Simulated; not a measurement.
## Charge state +1 of Pt_Zn in ZnS (F-43m)

One charge state (+1) of a substitutional impurity in ZnS (F-43m), run in a cell of 54 host atoms with 1 Zn taken out and 1 Pt put in.

Calculated with an electronic-structure code; plane-wave PAW DFT, r2SCAN; relaxation and single points of a defect supercell at fixed charge in a uniform background.

## 1. The structure

The cell holds 54 atoms: 26 Zn, 27 S and 1 Pt. Cell: a = 11.435 Å, b = 11.435 Å, c = 11.435 Å, α = 60.0°, β = 60.0°, γ = 60.0°. It derives from ZnS (space group F-43m). Nearest the centre at fractional (0.667, 0.333, 0.667): Pt47 at 0.00 Å, S22 at 2.33 Å, S40 at 2.33 Å, S24 at 2.33 Å, S28 at 2.33 Å, Zn43 at 3.81 Å, Zn35 at 3.81 Å, Zn11 at 3.81 Å. The cell carries charge +1.

The host's dielectric constants go in as inputs: 6.09 for the electrons alone, 9.21 with the ions, computed on the host (DFPT, PBEsol, on the r2SCAN cell), and a cell off the functional's own equilibrium shifts the ionic part.

The cell's shortest repeat is 11.4 Å.

The total moment is held at 1 μB.

## 2. Relaxation, r2SCAN

Each atom starts 0.05 Å or so off its site in a random direction: a symmetric start keeps its symmetry, and would miss off-centre moves and Jahn–Teller distortions. Forces are taken at one point at (¼, ¼, ¼). The cell holds 1 electron fewer than the neutral one, with a uniform background that keeps it neutral on the whole. The electron count is odd, so at least one spin is unpaired; this run locks the moment at 1 μB.

Contents of qp1_M1.relax/input.yaml:

```yaml
crystal:
  lattice:
    - [0.0, 8.08548368, 8.08548368]
    - [8.08548368, 0.0, 8.08548368]
    - [8.08548368, 8.08548368, 0.0]
  atoms:
    - { symbol: Zn, position: [0.0, 0.0, 0.0] }
    - { symbol: S, position: [0.25, 0.25, 0.25] }
    - { symbol: Zn, position: [0.0, 0.0, 0.33333333] }
    - { symbol: S, position: [0.25, 0.25, 0.58333333] }
    - { symbol: Zn, position: [0.0, 0.0, 0.66666667] }
    - { symbol: S, position: [0.25, 0.25, 0.91666667] }
    - { symbol: Zn, position: [0.0, 0.33333333, 0.0] }
    - { symbol: S, position: [0.25, 0.58333333, 0.25] }
    - { symbol: Zn, position: [0.0, 0.33333333, 0.33333333] }
    - { symbol: S, position: [0.25, 0.58333333, 0.58333333] }
    - { symbol: Zn, position: [0.0, 0.33333333, 0.66666667] }
    - { symbol: S, position: [0.25, 0.58333333, 0.91666667] }
    - { symbol: Zn, position: [0.0, 0.66666667, 0.0] }
    - { symbol: S, position: [0.25, 0.91666667, 0.25] }
    - { symbol: Zn, position: [0.0, 0.66666667, 0.33333333] }
    - { symbol: S, position: [0.25, 0.91666667, 0.58333333] }
    - { symbol: Zn, position: [0.0, 0.66666667, 0.66666667] }
    - { symbol: S, position: [0.25, 0.91666667, 0.91666667] }
    - { symbol: Zn, position: [0.33333333, 0.0, 0.0] }
    - { symbol: S, position: [0.58333333, 0.25, 0.25] }
    - { symbol: Zn, position: [0.33333333, 0.0, 0.33333333] }
    - { symbol: S, position: [0.58333333, 0.25, 0.58333333] }
    - { symbol: Zn, position: [0.33333333, 0.0, 0.66666667] }
    - { symbol: S, position: [0.58333333, 0.25, 0.91666667] }
    - { symbol: Zn, position: [0.33333333, 0.33333333, 0.0] }
    - { symbol: S, position: [0.58333333, 0.58333333, 0.25] }
    - { symbol: Zn, position: [0.33333333, 0.33333333, 0.33333333] }
    - { symbol: S, position: [0.58333333, 0.58333333, 0.58333333] }
    - { symbol: Zn, position: [0.33333333, 0.33333333, 0.66666667] }
    - { symbol: S, position: [0.58333333, 0.58333333, 0.91666667] }
    - { symbol: Zn, position: [0.33333333, 0.66666667, 0.0] }
    - { symbol: S, position: [0.58333333, 0.91666667, 0.25] }
    - { symbol: Zn, position: [0.33333333, 0.66666667, 0.33333333] }
    - { symbol: S, position: [0.58333333, 0.91666667, 0.58333333] }
    - { symbol: Zn, position: [0.33333333, 0.66666667, 0.66666667] }
    - { symbol: S, position: [0.58333333, 0.91666667, 0.91666667] }
    - { symbol: Zn, position: [0.66666667, 0.0, 0.0] }
    - { symbol: S, position: [0.91666667, 0.25, 0.25] }
    - { symbol: Zn, position: [0.66666667, 0.0, 0.33333333] }
    - { symbol: S, position: [0.91666667, 0.25, 0.58333333] }
    - { symbol: Zn, position: [0.66666667, 0.0, 0.66666667] }
    - { symbol: S, position: [0.91666667, 0.25, 0.91666667] }
    - { symbol: Zn, position: [0.66666667, 0.33333333, 0.0] }
    - { symbol: S, position: [0.91666667, 0.58333333, 0.25] }
    - { symbol: Zn, position: [0.66666667, 0.33333333, 0.33333333] }
    - { symbol: S, position: [0.91666667, 0.58333333, 0.58333333] }
    - { symbol: Pt, position: [0.66666667, 0.33333333, 0.66666667] }
    - { symbol: S, position: [0.91666667, 0.58333333, 0.91666667] }
    - { symbol: Zn, position: [0.66666667, 0.66666667, 0.0] }
    - { symbol: S, position: [0.91666667, 0.91666667, 0.25] }
    - { symbol: Zn, position: [0.66666667, 0.66666667, 0.33333333] }
    - { symbol: S, position: [0.91666667, 0.91666667, 0.58333333] }
    - { symbol: Zn, position: [0.66666667, 0.66666667, 0.66666667] }
    - { symbol: S, position: [0.91666667, 0.91666667, 0.91666667] }
  host:
    repeats: [3, 3, 3]
    atoms:
      - { symbol: Zn, position: [0.0, 0.0, 0.0] }
      - { symbol: S, position: [0.75, 0.75, 0.75] }
total_charge: 1
basis:
  ecutwfc: 500
  xc_grid: 2
hamiltonian:
  xc: r2scan
  pseudopotentials: { kind: paw, paw: { folder: soft_1 } }
kpoints:
  mp_grid: { grid: [1, 1, 1], shift: [0.25, 0.25, 0.25] }
magnetization:
  spin_polarized: true
  initial_magnetization: 1
  spin_locking: { lock_magnetization: hard }
scf:
  occupations: { method: fixed }
  max_iter: 60
output:
  forces: true
  charged_corrections:
    epsilon: 6.09
    static_epsilon: 9.21
    defect_position: [0.666667, 0.333333, 0.666667]
relax:
  f_tol: 0.02
  max_steps: 80
  random_displacement: { amplitude: 0.05, seed: 2993 }
checkpoint:
  write: "../qp1_M1.relax.run"
  compress: false
  write_wavefunctions: true
  write_every: 100000
```

Run with:

```bash
$ dft run input.yaml --threads 4 --pin off --max-ram 15073MiB --backend cpu --events-out ev --progress --plain --runs-dir out
```

Numbers of over 12 decimals in the logs are rounded to 6 here.

Output:

```text
[... repeated set-up lines and file paths are left out, and long positions are rounded to six places ...]
Warning: This run holds its total moment fixed (magnetization.spin_locking.lock_magnetization: hard) and mixes its density by anderson or broyden (scf.mixing.algorithm, typed or taken by auto). [...]
Engine: dft, aarch64-unknown-linux-gnu
Pseudopotentials: kind: paw
Pseudopotential: Zn, paw, valence charge 12, recommended cutoff 500 eV (meta_gga), soft_1/Zn.paw
Pseudopotential: S, paw, valence charge 6, recommended cutoff 500 eV (meta_gga), soft_1/S.paw
Pseudopotential: Pt, paw, valence charge 18, recommended cutoff 500 eV (meta_gga), soft_1/Pt.paw
Functional definition: r2SCAN
  parameter k0 = 0.174
  parameter k1 = 0.065
  parameter a1 = 4.9479
  exchange = r2scan_x(k0 = k0, k1 = k1, a1 = a1)
  correlation = r2scan_c
Crystal: 54 atoms, lattice volume = 1057.178 Å³
Basis set: ecut = 500 eV, 26813 PW (Γ), exchange–correlation on 180×180×180 points (8 copies of the dense FFT grid, shifted against one another)
Bands: 300, of which v1, the nominal top of the filled ones, is band 246 counted from 1 (245 counted from 0)
Symmetry: 1 space group operations
k-points: 1
Non-local potential: Zn, projectors of the file, l = 0: 2, l = 1: 2, l = 2: 3, l = 3: 1
Non-local potential: S, projectors of the file, l = 0: 2, l = 1: 2, l = 2: 1
Non-local potential: Pt, projectors of the file, l = 0: 3, l = 1: 2, l = 2: 2, l = 3: 1
PAW form: soft (Blöchl's): semilocal exchange-correlation on the pseudo side does not see the compensation charge
PAW frozen core: Zn, regenerated for the run's functional (the file was generated under x = pbe(κ = 0.804, μ = 0.219515), c = pbe(β = 0.066725))
PAW frozen core: S, regenerated for the run's functional (the file was generated under x = pbe(κ = 0.804, μ = 0.219515), c = pbe(β = 0.066725))
PAW frozen core: Pt, regenerated for the run's functional (the file was generated under x = pbe(κ = 0.804, μ = 0.219515), c = pbe(β = 0.066725))
PAW one-centre angular grid: Zn, 590 points (default); XC on 160 Gauss nodes
PAW one-centre angular grid: S, 302 points (default); XC on 160 Gauss nodes
PAW one-centre angular grid: Pt, 590 points (default); XC on 160 Gauss nodes
Initial density: superposition of atomic densities (chi_scale 0.1, normalization cell, long waves kept (reshape's long-wave potential 0.20 eV rms))
Starting moments: Σ|m| = 1 μB on 54 of 54 sites
Initial wavefunctions: pseudopotential atomic-orbital guess
Functional: x = r2scan, c = r2scan; τ floored in thin density (d = 2e-4 eV/Å³)
SCF iter   1: F=—  HF=-123521.372606 eV  |F-HF|=—  |Δ(HF+E_count)|=         —  Δρ=3.56e-2 (↑3.14e-2 ↓3.56e-2)  dr2=3.99e1  dr2_τ=2.86e-1  dr2_m=2.08e-1  M=1.000 μB ∫|m|=1.051 μB  β_m=1.20  ethr=3.10e-3  ⟨swp⟩=5.0  Hψ=2188  notcnv=0  defer=104
preconditioner: auto → Resta (q_TF=auto, 2.401 Å⁻¹)  ε∞=5.4  [insulator: Δε(μ)=0.088 eV  Ē_g=11.984 eV  n_scr=258 (ndim 8)  ℏωp=25.1 eV  f_vac=0.000  ε∞_Penn≈5.4]
spin=Collinear: Resta preconditioning applied to the charge; magnetization (m = ρ↑ − ρ↓) channel mixes plain (no charge-response kernel on spin).
SCF iter   2: F=—  HF=-123516.195861 eV  |F-HF|=—  |Δ(HF+E_count)|=    5.18e0  Δρ=1.75e-2 (↑1.75e-2 ↓1.70e-2)  dr2=9.56e0  dr2_τ=1.10e-1  dr2_m=1.73e-2  M=1.000 μB ∫|m|=1.257 μB  β_m=1.20  ethr=3.10e-3  ⟨swp⟩=3.0  Hψ=1152  notcnv=0  defer=105  κ⁻¹=1.0e0(r=1)
SCF iter   3: F=—  HF=-123515.689423 eV  |F-HF|=—  |Δ(HF+E_count)|=   5.06e-1  Δρ=9.17e-3 (↑8.94e-3 ↓9.17e-3)  dr2=2.78e0  dr2_τ=2.01e-2  dr2_m=5.20e-2  M=1.000 μB ∫|m|=1.962 μB  β_m=1.20  ethr=1.95e-3  ⟨swp⟩=2.5  Hψ=661  notcnv=0  defer=105  κ⁻¹=9.2e-2(r=2)
SCF iter   4: F=—  HF=-123515.590659 eV  |F-HF|=—  |Δ(HF+E_count)|=   9.88e-2  Δρ=5.15e-3 (↑4.99e-3 ↓5.15e-3)  dr2=9.92e-1  dr2_τ=5.03e-3  dr2_m=8.89e-3  M=1.000 μB ∫|m|=2.262 μB  β_m=1.20  ethr=5.66e-4  ⟨swp⟩=3.0  Hψ=1153  notcnv=0  defer=105  κ⁻¹=2.5e-2(r=3)
SCF iter   5: F=—  HF=-123515.670313 eV  |F-HF|=—  |Δ(HF+E_count)|=   7.97e-2  Δρ=2.33e-3 (↑2.33e-3 ↓2.14e-3)  dr2=1.82e-1  dr2_τ=2.17e-3  dr2_m=4.97e-3  M=1.000 μB ∫|m|=2.249 μB  β_m=1.20  ethr=2.02e-4  ⟨swp⟩=2.5  Hψ=997  notcnv=0  defer=105  κ⁻¹=5.5e-3(r=4)
SCF iter   6: F=—  HF=-123515.730718 eV  |F-HF|=—  |Δ(HF+E_count)|=   6.04e-2  Δρ=1.49e-3 (↑1.49e-3 ↓1.39e-3)  dr2=6.16e-2  dr2_τ=3.35e-4  dr2_m=1.56e-3  M=1.000 μB ∫|m|=2.220 μB  β_m=1.20  ethr=3.71e-5  ⟨swp⟩=3.0  Hψ=1076  notcnv=0  defer=105  κ⁻¹=8.9e-4(r=5)
SCF iter   7: F=—  HF=-123515.744313 eV  |F-HF|=—  |Δ(HF+E_count)|=   1.36e-2  Δρ=9.53e-4 (↑8.65e-4 ↓9.53e-4)  dr2=2.38e-2  dr2_τ=2.67e-4  dr2_m=1.47e-3  M=1.000 μB ∫|m|=2.281 μB  β_m=1.20  ethr=1.25e-5  ⟨swp⟩=3.0  Hψ=1077  notcnv=0  defer=105  κ⁻¹=3.4e-4(r=6)
SCF iter   8: F=—  HF=-123515.750238 eV  |F-HF|=—  |Δ(HF+E_count)|=   5.93e-3  Δρ=7.40e-4 (↑4.14e-4 ↓7.40e-4)  dr2=1.01e-2  dr2_τ=1.51e-4  dr2_m=8.26e-4  M=1.000 μB ∫|m|=2.350 μB  β_m=1.20  ethr=4.84e-6  ⟨swp⟩=3.0  Hψ=999  notcnv=0  defer=105  κ⁻¹=1.7e-4(r=7)
SCF iter   9: F=—  HF=-123515.752059 eV  |F-HF|=—  |Δ(HF+E_count)|=   1.82e-3  Δρ=5.16e-4 (↑2.92e-4 ↓5.16e-4)  dr2=4.60e-3  dr2_τ=5.62e-5  dr2_m=2.85e-4  M=1.000 μB ∫|m|=2.381 μB  β_m=1.20  ethr=2.06e-6  ⟨swp⟩=3.0  Hψ=1000  notcnv=0  defer=105  κ⁻¹=2.5e-5(r=8)
SCF iter  10: F=—  HF=-123515.754492 eV  |F-HF|=—  |Δ(HF+E_count)|=   2.43e-3  Δρ=2.54e-4 (↑2.19e-4 ↓2.54e-4)  dr2=1.69e-3  dr2_τ=1.48e-5  dr2_m=1.49e-5  M=1.000 μB ∫|m|=2.403 μB  β_m=1.20  ethr=9.37e-7  ⟨swp⟩=3.0  Hψ=1211  notcnv=0  defer=105  κ⁻¹=7.6e-5(r=8)
SCF iter  11: F=—  HF=-123515.755377 eV  |F-HF|=—  |Δ(HF+E_count)|=   8.85e-4  Δρ=1.42e-4 (↑1.42e-4 ↓9.89e-5)  dr2=3.91e-4  dr2_τ=6.88e-6  dr2_m=5.09e-5  M=1.000 μB ∫|m|=2.409 μB  β_m=1.20  ethr=3.44e-7  ⟨swp⟩=2.5  Hψ=996  notcnv=0  defer=105  κ⁻¹=1.1e-4(r=8)
SCF iter  12: F=—  HF=-123515.755990 eV  |F-HF|=—  |Δ(HF+E_count)|=   6.12e-4  Δρ=1.08e-4 (↑5.48e-5 ↓1.08e-4)  dr2=1.12e-4  dr2_τ=3.88e-6  dr2_m=4.15e-5  M=1.000 μB ∫|m|=2.403 μB  β_m=1.20  ethr=7.97e-8  ⟨swp⟩=3.0  Hψ=1078  notcnv=0  defer=105  κ⁻¹=6.0e-5(r=8)
SCF iter  13: F=—  HF=-123515.756152 eV  |F-HF|=—  |Δ(HF+E_count)|=   1.62e-4  Δρ=8.82e-5 (↑3.12e-5 ↓8.82e-5)  dr2=5.14e-5  dr2_τ=1.79e-6  dr2_m=1.91e-5  M=1.000 μB ∫|m|=2.400 μB  β_m=1.20  ethr=2.28e-8  ⟨swp⟩=3.0  Hψ=1315  notcnv=0  defer=105  κ⁻¹=1.4e-4(r=8)
SCF iter  14: F=—  HF=-123515.756246 eV  |F-HF|=—  |Δ(HF+E_count)|=   9.43e-5  Δρ=4.25e-5 (↑2.10e-5 ↓4.25e-5)  dr2=2.08e-5  dr2_τ=3.19e-7  dr2_m=2.10e-6  M=1.000 μB ∫|m|=2.396 μB  β_m=1.20  ethr=1.05e-8  ⟨swp⟩=3.0  Hψ=1533  notcnv=0  defer=105  κ⁻¹=1.5e-4(r=8)
[...]
relax step   6: F+E_penalty+E_count = -123516.51000193 eV  Δ(F+E_penalty+E_count) = -1.388e-2 eV  max|allowed force component| = 9.259e-2 eV/Å  Δτ_max = 0.0704 Å  (12 SCF iters, dr2 threshold 1.18e-6 eV, accepted)
relax step   7: F+E_penalty+E_count = -123516.51363951 eV  Δ(F+E_penalty+E_count) = -3.638e-3 eV  max|allowed force component| = 5.020e-2 eV/Å  Δτ_max = 0.0250 Å  (8 SCF iters, dr2 threshold 3.90e-6 eV, accepted)
relax step   8: F+E_penalty+E_count = -123516.51419999 eV  Δ(F+E_penalty+E_count) = -5.605e-4 eV  max|allowed force component| = 4.666e-2 eV/Å  Δτ_max = 0.0225 Å  (12 SCF iters, dr2 threshold 7.41e-7 eV, accepted)
relax step   9: F+E_penalty+E_count = -123516.51501756 eV  Δ(F+E_penalty+E_count) = -8.176e-4 eV  max|allowed force component| = 5.325e-3 eV/Å  Δτ_max = 0.0078 Å  (9 SCF iters, dr2 threshold 6.40e-7 eV, accepted)
iter 1 solved again at ethr=1.53e-11 eV; its pass at ethr=3.10e-3 eV (dr2=7.51e-8 eV) is discarded
SCF iter   1: F=—  HF=-123516.515018 eV  |F-HF|=—  |Δ(HF+E_count)|=         —  Δρ=1.68e-6 (↑1.29e-6 ↓1.68e-6)  dr2=7.56e-8  dr2_τ=8.22e-10  dr2_m=2.00e-9  M=1.000 μB ∫|m|=2.146 μB  β_m=1.20  ethr=1.53e-11  ⟨swp⟩=1.0  Hψ=1524  notcnv=0  defer=100
SCF iter   2: F=-123516.515018 eV  HF=-123516.515018 eV  |F-HF|=1.20e-8  |Δ(HF+E_count)|=   1.92e-8  Δρ=1.06e-6 (↑1.02e-6 ↓1.06e-6)  dr2=4.15e-8  dr2_τ=4.04e-10  dr2_m=5.97e-10  M=1.000 μB ∫|m|=2.146 μB  ethr=1.53e-11  ⟨swp⟩=1.5  Hψ=1600  notcnv=0
SCF 10 converged in 2 iterations: F = -123516.515018 eV  dr2 = 4.15e-8
relax step  10: F+E_penalty+E_count = -123516.51501757 eV  Δ(F+E_penalty+E_count) = -1.740e-8 eV  max|allowed force component| = 5.297e-3 eV/Å  Δτ_max = 0.0000 Å  (2 SCF iters, accepted)
NSCF: frozen V_eff on 1 k-points
the band table was solved once a step of the walk had ended and its energy, with any forces and stress, was formed, with the checks that follow a solve (2592 applications of the Hamiltonian). They found nothing against the state; [...]
iter 1 solved again at ethr=8.42e-12 eV; its pass at ethr=3.10e-3 eV (dr2=4.13e-8 eV) is discarded
SCF iter   1: F=—  HF=-123516.515018 eV  |F-HF|=—  |Δ(HF+E_count)|=         —  Δρ=1.06e-6 (↑1.02e-6 ↓1.06e-6)  dr2=4.15e-8  dr2_τ=4.04e-10  dr2_m=6.01e-10  M=1.000 μB ∫|m|=2.146 μB  β_m=1.20  ethr=8.42e-12  ⟨swp⟩=1.0  Hψ=1664  notcnv=0
SCF iter   2: F=-123516.515018 eV  HF=-123516.515018 eV  |F-HF|=8.40e-9  |Δ(HF+E_count)|=   1.05e-8  Δρ=7.88e-7 (↑7.88e-7 ↓7.38e-7)  dr2=2.55e-8  dr2_τ=2.03e-10  dr2_m=3.44e-10  M=1.000 μB ∫|m|=2.146 μB  ethr=8.42e-12  ⟨swp⟩=3.0  Hψ=1590  notcnv=0
SCF 11 converged in 2 iterations: F = -123516.515018 eV  dr2 = 2.55e-8
NSCF: frozen V_eff on 1 k-points
the band table was solved once a step of the walk had ended and its energy, with any forces and stress, was formed, with the checks that follow a solve (1824 applications of the Hamiltonian). They found nothing against the state; [...]
SCF converged after 2 iterations
Stability not checked: this state was not tested for a lower state beside it, because the mixer in use, unlike msr1, does not test its closes by its own steps (another_mixer; see scf.mixing.algorithm and scf.lower_state_search)
Magnetization: 1.0000 μB (246.0000 up, 245.0000 down)
Absolute magnetization: 2.1865 μB (∫|ρ↑−ρ↓|, with the PAW one-centre terms)
Spin contamination: 0.7033 ħ² per cell (⟨S²⟩ above its minimum at these occupations)
Per-site moments (μB) at R_I (Å): [(-7.551328222825635e-6, 0.960590), (-0.00215981, 0.962468), (-4.164478685129935e-5, 0.957118), [... 51 left out ...]
Free energy (F): -123516.515018 eV
Harris-Foulkes:  -123516.515018 eV  (|F-HF|=8.40e-9)
Internal energy: -123516.515018 eV  (E = F + TS)
E sigma→0 (E₀):  -123516.515018 eV
Fermi energy:    6.051760 (↑ 6.051760, ↓ 6.030684) eV
--- Per-component energies (eV) ---
  E_band       = -407.166503
  E_kinetic    = 7244.378646
  E_local      = -61702.054133  (includes V_loc(G=0)·N_el)
  E_nonlocal   = 22614.064231
  E_hartree    = 23603.888094
  E_xc         = -4297.066403
  E_vxc        = -4027.707913  (∫ρ·V_xc dr)
  E_paw        = -75991.824141  (= ΣΔE_a)
  E_vpaw       = -11944.395751  (= ΣTr[D̂ρ^β])
  E_aug_tail   = 0.002550  (compensation charges beyond the density's cutoff)
  E_vtau       = 200.769810  (kinetic-family band-sum trace: ∫τ·v_τ [+ j·A + Jᵃ·Aᵃ] dr)
  E_ewald      = -34979.960504
  E_core_change = -7.943357  (= ΣΔE_core)
  E_smearing   = -0.000000  (= −TS)
  E_closure    = -0.000000  (closes the sum)
  E_deformation_potential = 12.106212  (in the stress; not in F)
  Σ components = -123516.515018   (vs F -123516.515018, Δ=0.00e0)
--- Forces (eV/Å), atoms counted from 1 ---
  atom   1  Zn     0.00070908     0.00077978    -0.00112512
  atom   2  S     -0.00229690    -0.00353842     0.00240878
  [... 8 atoms left out ...]
  atom  11  Zn     0.00092508     0.00091345    -0.00037057
  [... 10 atoms left out ...]
  atom  22  S      0.00218678     0.00302602    -0.00527240
  [... 1 atom left out ...]
  atom  24  S      0.00129969    -0.00077411     0.00126921
  atom  25  Zn     0.00170101     0.00055398    -0.00156059
  [... 2 atoms left out ...]
  atom  28  S      0.00300295    -0.00132385     0.00123176
  [... 6 atoms left out ...]
  atom  35  Zn     0.00061584     0.00321535     0.00160715
  [... 4 atoms left out ...]
  atom  40  S     -0.00224937     0.00384404     0.00236128
  [... 2 atoms left out ...]
  atom  43  Zn     0.00094482     0.00009725     0.00130254
  [... 3 atoms left out ...]
  atom  47  Pt    -0.00234623    -0.00307406    -0.00516083
  [... 5 atoms left out ...]
  atom  53  Zn     0.00095881     0.00069044    -0.00036920
  [... 1 atom left out ...]
  max |Σ_I F_I| component: 5.31e-4 eV/Å
--- Charged-cell corrections in eV (Makov–Payne, q = +1.000 e, ε = 9.210) ---
  F (periodic)     = -123516.515018  (uncorrected; the corrections below are reported, never added to it)
  E_corr1          = +0.221642  (monopole, q²α_M/2εL)
  F Makov-Payne    = -123516.293375  (F + E_corr1; no measured alignment; for a localised charge, not one spread in a band: unchecked)
  no potential alignment in this run, which stands beside a crystal: run the host's input off dft write-host-input, and read the two finished runs by dft place-levels (neither reads a slab, a wire or a sheet, whose cell leaves a vacuum)
--- Band table (eV) ---
  k-point 0 ↑: bands = ["-94.6644", "-48.4331", "-48.2250", "-48.0969", [... 292 left out ...] "12.8902", "12.9441", "13.1311", "13.1326"]
  k-point 0 ↓: bands = ["-94.3603", "-48.1253", "-47.7856", "-47.7178", [... 292 left out ...] "12.8942", "12.9737", "13.1333", "13.1403"]
--- Relaxed structure (10 steps of the walk, 10 accepted, 0 SCFs on fresh bases) ---
  F+E_penalty+E_count = -123516.51501757 eV   max|allowed force component| = 5.297e-3 eV/Å
  atoms:
    - { symbol: Zn, position: [0.001551, 9.400060767562695e-5, 2.9040047539756128e-5] }
    - { symbol: S, position: [0.249521, 0.250455, 0.249381] }
    [... 8 atoms left out ...]
    - { symbol: Zn, position: [-0.000710, 0.333948, 0.668332] }
    [... 10 atoms left out ...]
    - { symbol: S, position: [0.583452, 0.250339, 0.573038] }
    [... 1 atom left out ...]
    - { symbol: S, position: [0.588239, 0.254989, 0.918347] }
    - { symbol: Zn, position: [0.332758, 0.336355, -0.001530] }
    [... 2 atoms left out ...]
    - { symbol: S, position: [0.580929, 0.581337, 0.587126] }
    [... 6 atoms left out ...]
    - { symbol: Zn, position: [0.327641, 0.667408, 0.668364] }
    [... 4 atoms left out ...]
    - { symbol: S, position: [0.914462, 0.247775, 0.587183] }
    [... 2 atoms left out ...]
    - { symbol: Zn, position: [0.671764, 0.338585, 0.001279] }
    [... 3 atoms left out ...]
    - { symbol: Pt, position: [0.660923, 0.327746, 0.668792] }
    [... 5 atoms left out ...]
    - { symbol: Zn, position: [0.667084, 0.666143, 0.668307] }
    [... 1 atom left out ...]
```

Run time: 13 min. Hardware: 4 threads of Arm Neoverse V1, shared host; peak memory 5 GiB.

Step by step:

| step | energy less that of the first step (eV) | largest force component (eV/Å) |
| --- | --- | --- |
| 1 | 0.0000 | 0.8906 |
| 2 | -0.5643 | 0.4861 |
| 3 | -0.6041 | 0.8199 |
| 4 | -0.7307 | 0.1766 |
| 5 | -0.7399 | 0.1373 |
| 6 | -0.7537 | 0.0926 |
| 7 | -0.7574 | 0.0502 |
| 8 | -0.7579 | 0.0467 |
| 9 | -0.7587 | 0.0053 |
| 10 | -0.7587 | 0.0053 |

The atoms that moved most (Å, from the sites as typed, ahead of the random displacement, the mean shift of all atoms taken out):

| atom | dx | dy | dz | length |
| --- | --- | --- | --- | --- |
| Zn43 | 0.056 | 0.056 | 0.077 | 0.110 |
| S22 | -0.078 | -0.078 | -0.003 | 0.110 |
| S24 | 0.057 | 0.058 | 0.073 | 0.109 |
| Pt47 | -0.025 | -0.025 | -0.098 | 0.104 |
| Zn45 | -0.064 | -0.064 | 0.046 | 0.101 |
| Zn5 | -0.028 | 0.023 | -0.047 | 0.059 |
| Zn35 | 0.023 | -0.028 | -0.047 | 0.059 |
| S40 | 0.016 | 0.018 | -0.042 | 0.049 |

The largest force component ends at 0.0053 eV/Å, within the tolerance of 0.02 eV/Å. The energy fell by 0.76 eV, counted from the randomly displaced start.

Neighbours of Pt47 at the end:

| atom | distance (Å) |
| --- | --- |
| S24 | 2.339 |
| S22 | 2.343 |
| S40 | 2.368 |
| S28 | 2.369 |
| Zn25 | 3.763 |
| Zn37 | 3.763 |
| Zn41 | 3.763 |
| Zn29 | 3.764 |

(Part 1 of 2 ends here.)

[Logs are printed without paths, hosts, clocks, repeated set-up lines and the standing remarks that a program may print on its own settings, such as how far it seeks lower states.]

[Hosts, paths, dates, database ids (printed as entryN), source tags and the programs' standing remarks are cut or masked in the printed files.]

[A defect's name tells the site on which it was built; relaxed atoms can leave that site.]

[For some hosts the program warned that the k-mesh of the response run may be too coarse for force constants and the static dielectric constant; such warnings are not shown here.]
